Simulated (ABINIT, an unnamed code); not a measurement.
Planning a run of ABINIT 10.8.3.22 (patched build) on MgS (Niningerite). The input:

```
acell 3*1.0 Angstrom
rprim 
  0.000000000000 2.601650000000 2.601650000000
  2.601650000000 0.000000000000 2.601650000000
  2.601650000000 2.601650000000 0.000000000000
ntypat 2
znucl 12 16
natom 2
typat 1 2
xred 
  0.000000000000 0.000000000000 0.000000000000
  0.500000000000 0.500000000000 0.500000000000
pp_dirpath "pseudos"
pseudos "Mg.upf, S.upf"
ecut 38
iscf -2
irdden 1
kptopt 0
nkpt 50
kpt 
  0.00000000 0.00000000 0.00000000
  0.06250000 0.00000000 0.06250000
  0.12500000 0.00000000 0.12500000
  0.18750000 0.00000000 0.18750000
  0.25000000 0.00000000 0.25000000
  0.31250000 0.00000000 0.31250000
  0.37500000 0.00000000 0.37500000
  0.43750000 0.00000000 0.43750000
  0.50000000 0.00000000 0.50000000
  0.51562500 0.03125000 0.51562500
  0.53125000 0.06250000 0.53125000
  0.54687500 0.09375000 0.54687500
  0.56250000 0.12500000 0.56250000
  0.57812500 0.15625000 0.57812500
  0.59375000 0.18750000 0.59375000
  0.60937500 0.21875000 0.60937500
  0.62500000 0.25000000 0.62500000
  0.37500000 0.37500000 0.75000000
  0.32812500 0.32812500 0.65625000
  0.28125000 0.28125000 0.56250000
  0.23437500 0.23437500 0.46875000
  0.18750000 0.18750000 0.37500000
  0.14062500 0.14062500 0.28125000
  0.09375000 0.09375000 0.18750000
  0.04687500 0.04687500 0.09375000
  0.00000000 0.00000000 0.00000000
  0.06250000 0.06250000 0.06250000
  0.12500000 0.12500000 0.12500000
  0.18750000 0.18750000 0.18750000
  0.25000000 0.25000000 0.25000000
  0.31250000 0.31250000 0.31250000
  0.37500000 0.37500000 0.37500000
  0.43750000 0.43750000 0.43750000
  0.50000000 0.50000000 0.50000000
  0.50000000 0.46875000 0.53125000
  0.50000000 0.43750000 0.56250000
  0.50000000 0.40625000 0.59375000
  0.50000000 0.37500000 0.62500000
  0.50000000 0.34375000 0.65625000
  0.50000000 0.31250000 0.68750000
  0.50000000 0.28125000 0.71875000
  0.50000000 0.25000000 0.75000000
  0.50000000 0.21875000 0.71875000
  0.50000000 0.18750000 0.68750000
  0.50000000 0.15625000 0.65625000
  0.50000000 0.12500000 0.62500000
  0.50000000 0.09375000 0.59375000
  0.50000000 0.06250000 0.56250000
  0.50000000 0.03125000 0.53125000
  0.50000000 0.00000000 0.50000000
istwfk *1
nband 15
nbdbuf 2
tolwfr 1e-08
nstep 40
prtwf 0
prtvol 0
indata_prefix "in"
outdata_prefix "out"
tmpdata_prefix "tmp"
```

```sh
abinit run.abi > log
```

Question: Estimate wall time and host memory on 1 MPI rank of Arm Neoverse V1, shared host.

It took 24 s; on shared hardware allow 12 s to 49 s. Peak host memory was 0.09 GiB.

[Paths, hosts, dates, memory and timing lines, banners, echoed tables and standing remarks are left out of the program output.]

[Logs are printed without paths, hosts, clocks, repeated set-up lines and the standing remarks that a program may print on its own settings, such as how far it seeks lower states.]

[Runs of the session that timed out or met a known fault of the program may be left out.]

[Hosts, paths, dates, database ids (printed as entryN), source tags and the programs' standing remarks are cut or masked in the printed files.]

[G0W0 gaps are taken among the corrected bands and points alone; a level outside them can change the order at an edge.]

[Where the unnamed code stands beside ABINIT at settings called matched, ABINIT's density can come from a denser mesh and the files from another edition; pairs whose starting gaps differed by over 0.03 eV were left out, so agreement reads better than it is.]
